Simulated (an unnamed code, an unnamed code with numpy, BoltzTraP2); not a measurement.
# HBr: deformation potentials from strained cells, part 2 of 2

What does a small strain do to the gap and valleys of HBr? The cell was relaxed beforehand at this level; its volume lies 19.9 % under that of the starting entry.

unnamed code; DFT LDA, scalar-relativistic, plane waves, PAW.

So far. Step 5 (Strained cell: uniform, -0.5 %): The pressure is 0.18 GPa.

**10. Strained cell: along z, +0.5 %**

A stretch along z gives the potentials and stresses for that axis.

The cell differs from the one that the last finished run ended in (a 3.877 → 3.885 Å, b 3.877 → 3.885 Å, c 5.040 → 5.065 Å, γ 79.5 → 79.7°).

File input.yaml:

```yaml
crystal:
  lattice:
    - [2.9821900549, -2.4905302199, 0.0]
    - [2.9821900549, 2.4905302199, 0.0]
    - [0.0, 0.0, 5.0650959451]
  atoms:
    - { symbol: H, position: [0.033135531, 0.966864469, 0.8033649875] }
    - { symbol: H, position: [0.966864469, 0.033135531, 0.3033649875] }
    - { symbol: Br, position: [0.2488898217, 0.7511101783, 0.0176350125] }
    - { symbol: Br, position: [0.7511101783, 0.2488898217, 0.5176350125] }
kpoints:
  mp_grid: { grid: [6, 6, 4] }
hamiltonian:
  xc: lda
scf:
  occupations: { method: gaussian, width: 0.01 }
  n_extra_bands: 7
output:
  forces: true
  stress: true
  eigenvalues: true
  eigenstates: { kpoints: [[0.5, 0.5, 0.0], [0.0, 0.0, 0.0], [0.0, 0.0, 0.0]] }
  write_potential: true
  volumetric_format: npy
relax:
  adjacent_minimum: "off"
  f_tol: 0.002
  max_steps: 30
```

Run with:

```sh
$ dft run input.yaml --threads 2 --pin off --max-ram 5120MiB --backend cpu --events-out ev --progress --plain --runs-dir out
```

Numbers of over 12 decimals in the logs are rounded to 6 here.

The log of the run:

```text
[...]
Crystal: 4 atoms, lattice volume = 75.239 Å³
Basis set: ecut = 420 eV, 1477 PW (Γ)
Bands: 15, of which v1, the nominal top of the filled ones, is band 8 counted from 1 (7 counted from 0)
Symmetry: 4 space group operations
[...]
k-points: 39 of 144 (time reversal used)
[...]
--- Relaxed structure (4 steps of the walk, 4 accepted, 0 SCFs on fresh bases) ---
  F+E_penalty+E_count = -5419.86467760 eV   max|allowed force component| = 9.447e-4 eV/Å
  atoms:
    - { symbol: H, position: [0.033202, 0.966798, 0.803725] }
    - { symbol: H, position: [0.966798, 0.033202, 0.303725] }
    - { symbol: Br, position: [0.248254, 0.751746, 0.017275] }
    - { symbol: Br, position: [0.751746, 0.248254, 0.517275] }
[key lines of the parts left out:]
SCF converged after 6 iterations
Free energy (F): -5419.864678 eV
Fermi energy:    3.204461 eV
P = ⅓ Tr σ = -0.0707 GPa (-0.707 kbar)
```

Wall time 6.4 s (2 threads of Intel Xeon 6975P-C (Granite Rapids), shared host); peak memory 0.42 GiB.

From the run's Fermi level; bands 1 to 8 are filled. Levels at the listed points:

```tsv
k1	k2	k3	band 6 (eV)	band 7 (eV)	band 8 (eV)	band 9 (eV)	band 10 (eV)	band 11 (eV)
0.5	0.5	0	-3.271	-3.178	-2.93	2.17	2.45	3.695
0	0	0	-2.69	-2.633	-2.17	2.218	2.955	3.685
0	0	0	-2.69	-2.633	-2.17	2.218	2.955	3.685
```

**11. Strained cell: along z, -0.5 %**

The same strain reversed: the difference of the two runs gives the linear term.

The cell differs from the one that the last finished run ended in (c 5.065 → 5.015 Å).

input.yaml: that of step 10 with these lines changed.

```diff
@@ -4,3 +4,3 @@
     - [2.9821900549, 2.4905302199, 0.0]
-    - [0.0, 0.0, 5.0650959451]
+    - [0.0, 0.0, 5.0146969805]
   atoms:
```

The log of the run:

```text
[...]
Crystal: 4 atoms, lattice volume = 74.491 Å³
Basis set: ecut = 420 eV, 1457 PW (Γ)
Bands: 15, of which v1, the nominal top of the filled ones, is band 8 counted from 1 (7 counted from 0)
Symmetry: 4 space group operations
[...]
k-points: 39 of 144 (time reversal used)
[...]
--- Relaxed structure (5 steps of the walk, 5 accepted, 0 SCFs on fresh bases) ---
  F+E_penalty+E_count = -5419.86470359 eV   max|allowed force component| = 1.160e-4 eV/Å
  atoms:
    - { symbol: H, position: [0.032798, 0.967202, 0.803082] }
    - { symbol: H, position: [0.967202, 0.032798, 0.303082] }
    - { symbol: Br, position: [0.249464, 0.750536, 0.017918] }
    - { symbol: Br, position: [0.750536, 0.249464, 0.517918] }
[key lines of the parts left out:]
SCF converged after 6 iterations
Free energy (F): -5419.864704 eV
Fermi energy:    3.269493 eV
P = ⅓ Tr σ = 0.0713 GPa (0.713 kbar)
```

Elapsed: 8 s, on 2 threads; peak memory 0.41 GiB; 15 s of CPU time.

From the run's Fermi level; bands 1 to 8 are filled. Levels at the listed points:

```tsv
k1	k2	k3	band 6 (eV)	band 7 (eV)	band 8 (eV)	band 9 (eV)	band 10 (eV)	band 11 (eV)
0.5	0.5	0	-3.24	-3.137	-2.881	2.146	2.476	3.689
0	0	0	-2.652	-2.595	-2.146	2.267	2.924	3.672
0	0	0	-2.652	-2.595	-2.146	2.267	2.924	3.672
```

**12. Deformation potentials**

Levels of different cells share no zero. Differences between bands need none; single edges are taken against the potential at the nuclei.

This step: DFT LDA, scalar-relativistic, plane waves, PAW (unnamed code with numpy post-processing).

Numbers from this step:

* conduction volume potential: 3.156 eV, from the electrostatic potential at the nuclei
* valence volume potential: -1.853 eV, from the electrostatic potential at the nuclei
* longitudinal constants: 14.2, 16.6, 25.2 GPa, along x, y and z of the run's Cartesian frame, ions relaxed
* modulus for uniform scaling (Voigt): 11.7 GPa
* bulk modulus: 10.3 GPa
* volume deformation potential of the gap: 5.009 eV, dE_gap/dlnV
* pressure coefficient of the gap: -529.8 meV/GPa

Central differences at +-0.005; hydro per unit volume strain; mean over a degenerate set; potential at the nuclei: smooth potential under a Gaussian of 0.2 Å, mean over atoms; neither reference gives absolute potentials. Deformation, by row:

```tsv
strain	band	point	kx (Å⁻¹)	ky (Å⁻¹)	kz (Å⁻¹)	dE/d(strain), from the electrostatic potential at the nuclei (eV)	the same from the deepest semicore band (eV)	lowest branch less the mean (eV)	highest branch less the mean (eV)
hydro	conduction	Y	-1.053	0	0	3.156	-	-	-
hydro	conduction	Γ	0	0	0	-2.335	-	-	-
hydro	valence	Γ	0	0	0	-1.853	-	-	-
xx	conduction	Y	-1.053	0	0	2.224	-	-	-
xx	conduction	Γ	0	0	0	-1.648	-	-	-
xx	valence	Γ	0	0	0	-4.07	-	-	-
yy	conduction	Y	-1.053	0	0	3.498	-	-	-
yy	conduction	Γ	0	0	0	-2.001	-	-	-
yy	valence	Γ	0	0	0	-0.949	-	-	-
zz	conduction	Y	-1.053	0	0	4.175	-	-	-
zz	conduction	Γ	0	0	0	-3.17	-	-	-
zz	valence	Γ	0	0	0	-0.592	-	-	-
```

One per cent more volume, by uniform scaling, moves the gap of 4.32 eV by +50 meV.

**13. What came out**

```yaml
conduction_volume_potential: 3.156 eV, from the electrostatic potential at the nuclei
valence_volume_potential: -1.853 eV, from the electrostatic potential at the nuclei
longitudinal_constants: 14.2, 16.6, 25.2 GPa, along x, y and z of the run's Cartesian frame, ions relaxed
modulus_for_uniform_scaling_voigt: 11.7 GPa
bulk_modulus: 10.3 GPa
volume_deformation_potential_of_the_gap: 5.009 eV, dE_gap/dlnV
pressure_coefficient_of_the_gap: -529.8 meV/GPa
```

What this shows: The gap changes by 5.01 eV per unit of uniform volume strain, and by -530 meV per GPa of hydrostatic pressure. Uniform shrinking of the cell narrows the gap. Pressure strains the axes unevenly, so the pressure coefficient follows from the strain along each axis and is not the volume potential over the bulk modulus. Differences between bands need no reference. Shifts of a single edge depend on the reference, and the one used here is not absolute. The order of the valleys is fragile: by their volume potentials in LDA the Γ valley drops below the Y valley at a volume change of about +1.5 %, while the starting entry lies at +24.8 %, beyond that point. Spin–orbit coupling is left out, which can shift and split bands of the heavier elements. Below cubic symmetry pressure strains the axes unequally, so the pressure coefficient is built from the potentials along the axes and differs from −a/B.

[Launcher and loader lines and one remark on files are left out of these logs.]

[Logs are printed without paths, hosts, clocks, repeated set-up lines and the standing remarks that a program may print on its own settings, such as how far it seeks lower states.]

[Hosts, paths, dates, database ids (printed as entryN), source tags and the programs' standing remarks are cut or masked in the printed files.]
